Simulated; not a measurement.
# ZnS (F-43m): Zn_i (6-fold void), q = −1, part 2 of 2

One charge state (−1) of a self-interstitial in ZnS (F-43m), run in a cell of 54 host atoms with 1 Zn put in.

Plane-wave PAW DFT, r2SCAN; relaxation and single points of a defect supercell at fixed charge in a uniform background.

So far: Set-up; Geometry, r2SCAN.

**2. Geometry, r2SCAN (continued)**

Level of this step: plane-wave PAW DFT, r2SCAN; relaxation of all atoms of a defect supercell at fixed charge in a uniform background; PAW set soft_1.

Step by step:

| step | energy less that of the first step (eV) | largest force component (eV/Å) |
| --- | --- | --- |
| 1 | 0.0000 | 2.7624 |
| 2 | -1.2909 | 1.8378 |
| 3 | -2.2198 | 0.3604 |
| 4 | -2.4131 | 0.3287 |
| 5 | -2.5644 | 0.2260 |
| 6 | -2.6358 | 0.1271 |
| 7 | -2.6472 | 0.1366 |
| 8 | -2.6657 | 0.1364 |
| 9 | -2.6761 | 0.0570 |
| 10 | -2.6749 | 0.0783 |
| 11 | -2.6797 | 0.0135 |
| 12 | -2.6810 | 0.0250 |
| 13 | -2.6804 | 0.1013 |
| 14 | -2.6829 | 0.0065 |
| 15 | -2.6831 | 0.0139 |

Relaxation steps 10, 13 were tried and not accepted.

The atoms that moved most (Å, from the sites as typed, ahead of the random displacement, the mean shift of all atoms taken out):

| atom | dx | dy | dz | length |
| --- | --- | --- | --- | --- |
| Zn55 | 0.789 | -0.524 | 0.792 | 1.234 |
| Zn29 | -0.201 | 0.085 | 0.064 | 0.227 |
| Zn7 | 0.062 | 0.082 | -0.199 | 0.224 |
| S42 | 0.042 | 0.065 | -0.190 | 0.205 |
| S4 | -0.189 | 0.065 | 0.042 | 0.204 |
| Zn17 | 0.056 | -0.172 | 0.054 | 0.189 |
| S46 | 0.040 | -0.168 | 0.039 | 0.177 |
| Zn11 | 0.095 | 0.115 | 0.094 | 0.176 |

The largest force component ends at 0.0139 eV/Å, within the tolerance of 0.02 eV/Å. The energy fell by 2.68 eV, counted from the randomly displaced start.

Neighbours of Zn55 at the end:

| atom | distance (Å) |
| --- | --- |
| Zn11 | 2.379 |
| Zn7 | 2.467 |
| Zn29 | 2.467 |
| Zn17 | 2.469 |
| S6 | 2.617 |
| S10 | 2.625 |
| S48 | 2.629 |
| S4 | 3.001 |
| S42 | 3.005 |
| S46 | 3.014 |

**3. Levels and charges at this geometry**

The relaxed structure is kept and the sampling changed to a 2×2×2 shifted mesh. This run also reports how far each state near the gap is spread, and the spin density at the nuclei.

The sampling is now a 2×2×2 shifted mesh.

Contents of qm1_M1.point/input.yaml:

```yaml
crystal:
  checkpoint: "../qm1_M1.relax.run"
  host: checkpoint
total_charge: -1
basis:
  ecutwfc: 500
  xc_grid: 2
hamiltonian:
  xc: r2scan
  pseudopotentials: { kind: paw, paw: { folder: soft_1 } }
kpoints:
  mp_grid: { grid: [2, 2, 2], shift: [0.5, 0.5, 0.5] }
magnetization:
  spin_polarized: true
  initial_magnetization: 1
  spin_locking: { lock_magnetization: hard }
scf:
  occupations: { method: fermi_dirac, width: 0.01 }
  max_iter: 100
output:
  forces: true
  eigenvalues: true
  charged_corrections:
    epsilon: 6.09
    static_epsilon: 9.21
    defect_position: [0.125, 0.291667, 0.791667]
  eigenstates: { localisation: true }
  populations: true
  efg: {}
checkpoint:
  read: "../qm1_M1.relax.run"
  write: "../qm1_M1.point.run"
  compress: false
  write_wavefunctions: false
  write_every: 100000
```

Run with:

```console
> dft run input.yaml --threads 8 --pin off --max-ram 15073MiB --backend cpu --events-out ev --progress --plain --runs-dir out
```

Numbers of over 12 decimals in the logs are rounded to 6 here.

What it wrote:

```text
[...]
crystal.checkpoint: the structure is that of <dir>, a `relax` run, at its step 15: its result, under r2scan at a charge of -1 e; 55 atoms read, 0 with a starting moment; crystal.structure_sha256 for this input is
[...]
Crystal: 55 atoms, lattice volume = 1057.178 Å³
Basis set: ecut = 500 eV, 26813 PW (Γ), exchange–correlation on 180×180×180 points (8 copies of the dense FFT grid, shifted against one another)
Bands: 305, of which v1, the nominal top of the filled ones, is band 250 counted from 1 (249 counted from 0)
Symmetry: 1 space group operations
[...]
k-points: 4 of 8 (time reversal used)
[...]
Stability of the state it starts from, as read at its close in the collinear treatment: not read, because the mixer in use, unlike msr1, does not test its closes by its own steps (another_mixer); its run was given moments
Starting moments: Σ|m| = 1 μB on 55 of 55 sites; this step starts from the density that it was given
[...]
SCF iter  12: F=-117615.503443 eV  HF=-117615.503443 eV  |F-HF|=1.22e-8  |Δ(HF+E_count)|=   4.15e-8  Δρ=1.06e-6 (↑1.06e-6 ↓1.05e-6)  dr2=4.31e-8  dr2_τ=4.02e-10  dr2_m=2.47e-10  M=1.000 μB ∫|m|=1.024 μB  ethr=2.00e-11  ⟨swp⟩=16.8  Hψ=14740  notcnv=0
SCF 1 converged in 12 iterations: F = -117615.503443 eV  dr2 = 4.31e-8
[...]
this state was not tested for a lower state beside it, because the mixer in use, unlike msr1, does not test its closes by its own steps (another_mixer; see scf.mixing.algorithm and scf.lower_state_search)
SCF converged after 12 iterations
Magnetization: 1.0000 μB (250.0000 up, 249.0000 down)
Absolute magnetization: 1.0397 μB (∫|ρ↑−ρ↓|, with the PAW one-centre terms)
[...]
Per-site moments (μB) at R_I (Å): [(0.00400476, 0.944648), (0.00764038, 0.953679), (0.0042554, 0.956040), [... 52 left out ...]
Free energy (F): -117615.503443 eV
[...]
Internal energy: -117615.498474 eV  (E = F + TS)
E sigma→0 (E₀):  -117615.500959 eV
Entropy (-TS):   -0.004969 eV (-0.090 meV/atom)
Fermi energy:    9.297355 (↑ 9.576216, ↓ 8.564077) eV
[...]
--- Forces (eV/Å), atoms counted from 1 ---
  atom   1  Zn     0.04726302    -0.00459056     0.06141808
  atom   2  S     -0.02944590    -0.02008626    -0.02318024
  [... 1 atom left out ...]
  atom   4  S     -0.18679107    -0.07733263    -0.07237751
  [... 1 atom left out ...]
  atom   6  S     -0.03131885     0.27770127    -0.02776074
  atom   7  Zn    -0.04373380    -0.04046857     0.08643354
  [... 2 atoms left out ...]
  atom  10  S     -0.03130215    -0.03030442     0.27328029
  atom  11  Zn     0.06272976     0.06762042     0.06419639
  [... 6 atoms left out ...]
  atom  18  S     -0.02863481     0.00627340    -0.02900854
  atom  19  Zn     0.09028548    -0.02568588     0.08947095
  [... 9 atoms left out ...]
  atom  29  Zn     0.08723702    -0.04558034    -0.04611354
  [... 12 atoms left out ...]
  atom  42  S     -0.07549243    -0.08247741    -0.19082902
  [... 12 atoms left out ...]
  atom  55  Zn     0.02777495     0.02278859     0.03143706
  max |Σ_I F_I| component: 2.10e-3 eV/Å
--- PAW observables at the nuclei: V_zz in 10²¹ V/m², potentials from the cell's mean, atoms counted from 1 ---
  [... 6 lines on atoms farther from the defect left out ...]
  atom   4  S  V_zz =    -2.350374   η = 0.3464   by run symmetry: allowed
            electrostatic potential = -1633.342202 V   contact ρ = 19867.996629 e/Å³   contact ρ_s (e/Å³): all electrons +0.733219, valence +0.717597
  [... 2 lines on atoms farther from the defect left out ...]
  atom   6  S  V_zz =    -0.879857   η = 0.9773   by run symmetry: allowed
[...]
atom   7  Zn V_zz =    -5.089658   η = 0.7257   by run symmetry: allowed
[...]
atom  10  S  V_zz =    -0.858790   η = 0.8927   by run symmetry: allowed
[...]
atom  11  Zn V_zz =    -5.970389   η = 0.0223   by run symmetry: allowed
[...]
atom  18  S  V_zz =    -0.358691   η = 0.4218   by run symmetry: allowed
[...]
atom  19  Zn V_zz =    +0.688956   η = 0.8966   by run symmetry: allowed
[...]
atom  29  Zn V_zz =    -5.118833   η = 0.7188   by run symmetry: allowed
[...]
atom  42  S  V_zz =    -2.348071   η = 0.3381   by run symmetry: allowed
[...]
atom  55  Zn V_zz =    -2.220806   η = 0.0166   by run symmetry: allowed
[...]
--- Charged-cell corrections in eV (Makov–Payne, q = -1.000 e, ε = 6.090 of the electrons, 9.210 with the ions) ---
[...]
E_corr1          = +0.335193  (monopole, q²α_M/2εL)
  F Makov-Payne    = n/a  (the rows are of the electrons' constant alone; dft place-levels tells what screens the charge)
[...]
--- Band table (eV; the first three rows and the last of 8) ---
[...]
[... further k-points left out ...]
--- Löwdin populations: 55 sites ---
  site symbol       q [e]    m [muB]
     0     Zn     10.6843     0.0123
     1      S      7.1410     0.0077
  [... 1 atom left out ...]
     3      S      7.1494     0.0164
  [... 1 atom left out ...]
     5      S      7.1569     0.0170
     6     Zn     10.7428     0.0399
  [... 2 atoms left out ...]
     9      S      7.1562     0.0168
    10     Zn     10.8035     0.0513
  [... 6 atoms left out ...]
    17      S      7.1424     0.0076
    18     Zn     10.6942     0.0212
  [... 9 atoms left out ...]
    28     Zn     10.7437     0.0406
  [... 12 atoms left out ...]
    41      S      7.1492     0.0163
  [... 12 atoms left out ...]
    54     Zn     11.5638     0.0158
  spilling = 0.011511 (of n_electrons = 499.000000)
```

Elapsed: 3.6 min, on 8 threads of Arm Neoverse V2, shared host; peak memory 13 GiB; 25 min of CPU time.

In the SCF lines HF is the Harris–Foulkes energy and dr2 the Hartree energy of the density residual, in eV; the loop may stop once dr2 is under the threshold and the program's other checks hold. Hψ counts applications of the Hamiltonian.

Under r2SCAN at a 2×2×2 shifted mesh the largest force component on this structure is 0.28 eV/Å, so it isn't at rest in these settings.

From eigenstates.tsv, first k-point; energies on the run's zero. The participation number counts the atoms that a state is spread over, of 55; bands count from 0.

| spin | band | energy (eV) | occupation | participation | largest share on | share |
| --- | --- | --- | --- | --- | --- | --- |
| down | 243 | 5.187 | 1.00 | 46.3 | S40 | 0.04 |
| down | 244 | 5.317 | 1.00 | 38.7 | S46 | 0.06 |
| down | 245 | 5.318 | 1.00 | 38.6 | S4 | 0.06 |
| down | 246 | 5.720 | 1.00 | 39.4 | S46 | 0.05 |
| down | 247 | 5.720 | 1.00 | 39.4 | S4 | 0.05 |
| down | 248 | 7.820 | 1.00 | 9.1 | Zn55 | 0.29 |
| down | 249 | 9.024 | 0.00 | 52.1 | Zn55 | 0.03 |
| down | 250 | 9.422 | 0.00 | 36.1 | Zn11 | 0.07 |
| down | 251 | 9.748 | 0.00 | 25.4 | Zn29 | 0.11 |
| down | 252 | 9.749 | 0.00 | 25.5 | Zn17 | 0.10 |
| down | 253 | 9.754 | 0.00 | 47.3 | Zn47 | 0.04 |
| up | 245 | 5.307 | 1.00 | 38.9 | S4 | 0.05 |
| up | 246 | 5.709 | 1.00 | 39.5 | S46 | 0.05 |
| up | 247 | 5.710 | 1.00 | 39.5 | S4 | 0.05 |
| up | 248 | 7.750 | 1.00 | 9.2 | Zn55 | 0.28 |
| up | 249 | 8.976 | 1.00 | 51.4 | Zn29 | 0.03 |
| up | 250 | 9.342 | 1.00 | 35.1 | Zn11 | 0.07 |
| up | 251 | 9.685 | 0.00 | 23.9 | Zn29 | 0.11 |
| up | 252 | 9.687 | 0.00 | 24.0 | Zn17 | 0.11 |
| up | 253 | 9.713 | 0.00 | 46.9 | Zn47 | 0.04 |
| up | 254 | 9.877 | 0.00 | 37.3 | Zn7 | 0.06 |
| up | 255 | 9.950 | 0.00 | 50.2 | Zn17 | 0.03 |

Valence electrons by atom (Löwdin), nearest atoms first, with the excess over far atoms of the same element, which can also hold differences between inequivalent host sites (the log counts sites from 0):

| atom | distance from the centre (Å) | electrons | excess |
| --- | --- | --- | --- |
| Zn55 | 1.24 | 11.564 | 0.876 |
| Zn11 | 2.08 | 10.803 | 0.116 |
| S6 | 2.26 | 7.157 | 0.017 |
| Zn29 | 2.38 | 10.744 | 0.056 |
| Zn7 | 2.38 | 10.743 | 0.055 |
| S4 | 2.40 | 7.149 | 0.009 |
| S42 | 2.40 | 7.149 | 0.009 |
| S18 | 3.53 | 7.142 | 0.002 |

The atoms' spheres hold 0.45 of the 1 μB, none over 0.02 μB.

Contact couplings A = (2/3) μ0 ge μB gN μN ρs / (2S h), for each element's most abundant magnetic isotope:

| atom | isotope | distance from the centre (Å) | contact spin density (e/Å³) | A (MHz) |
| --- | --- | --- | --- | --- |
| Zn11 | 67Zn | 2.08 | 2.97 | 123.3 |
| Zn29 | 67Zn | 2.38 | 2.55 | 106.0 |
| Zn7 | 67Zn | 2.38 | 2.51 | 104.3 |
| Zn17 | 67Zn | 3.67 | 2.48 | 102.9 |
| S6 | 33S | 2.26 | 1.29 | 65.6 |
| S10 | 33S | 3.53 | 1.29 | 65.4 |
| S48 | 33S | 3.54 | 1.28 | 65.1 |
| Zn19 | 67Zn | 3.53 | 1.39 | 57.7 |
| Zn33 | 67Zn | 5.19 | 1.37 | 56.8 |
| Zn49 | 67Zn | 5.19 | 1.36 | 56.5 |

From the caveats of place-levels on the r2SCAN run of this state at a 2×2×2 shifted mesh, each cut to its opening words:

- charge −1 (1 μB): it parts from the run at its places by a charge that spreads by about 2.8 Å along one vector (1.6 Å or more is wide), by its potential at epsilon 6.09, taken [...]
- charge −1 (1 μB): a band-filling correction moves a carrier to the host's band edge, which changes its energy by -1.099 eV
- charge −1 (1 μB): the host's ions (past the first shell or, of a walk that freed a part, those that it held) aren't shown at rest: they stand up to 0.203 Å off their sites, 2.79 [...]
- charge −1 (1 μB): its moments are held at its close (magnetization.spin_locking), by a field of 0.276 eV a Bohr magneton, and its energy and levels are of the state that this [...]
- charge −1 (1 μB): flagged: stability check not made

**4. Results**

| Property | Result |
| --- | --- |
| charge | −1 |
| total moment | 1.00 μB, locked in the input |
| energy gained in the first finished relaxation of this state as set up | 2.68 eV, from the start as set up |
| largest displacement from the places given at the start | 1.23 Å |
| neighbours of Zn55 | Zn 2.38, Zn 2.47, Zn 2.47, Zn 2.47, S 2.62, S 2.63, S 2.63 Å |
| states at the filling edge | filled in part |

What this shows: At charge −1 the cell relaxes by 2.68 eV from its start (a figure that depends in part on that start) in its first finished relaxation; after the last one (r2SCAN) atoms stand up to 1.23 Å from the places given at the start. place-levels (r2SCAN) holds charge −1 at 1 μB, and puts (0/−1) at 2.70 eV (with band filling) above the valence top, with a gap of 2.70 eV. The energy fell by 2.683 eV from the randomly displaced start; against the sites as typed, Zn55 ends farthest off, by 1.23 Å, once the mean shift is taken out. Zn55 ends 1.24 Å from where it was put, so the defect's name tells the start alone. Against a neutral run at the same places, place-levels reads the difference in charge as wide (2.79 Å where it is widest against the cell, wide from 1.62 Å); the carrier so read can be that of either run. Under r2SCAN at a 2×2×2 shifted mesh, some levels at the filling edge are filled in part, under a smearing of 0.01 eV. Under r2SCAN at a 2×2×2 shifted mesh, the place-levels run that reads this state adds a band-filling term of -1.10 eV, which it does where it finds carriers beyond a band edge of the host. Under r2SCAN the spin or a carrier reads as spread out; as far as it is, those hyperfine couplings shrink as the cell grows and aren't those of a centre alone. What this leaves open: r2SCAN makes the gap too small and tends to spread out bound carriers; force components of up to 0.28 eV/Å remain in a run at the final settings.

[Logs are printed without paths, hosts, clocks, repeated set-up lines and the standing remarks that a program may print on its own settings, such as how far it seeks lower states.]

[Hosts, paths, dates, database ids (printed as entryN), source tags and the programs' standing remarks are cut or masked in the printed files.]

[A defect's name tells the site on which it was built; relaxed atoms can leave that site.]

[For some hosts the program warned that the k-mesh of the response run may be too coarse for force constants and the static dielectric constant; such warnings are not shown here.]
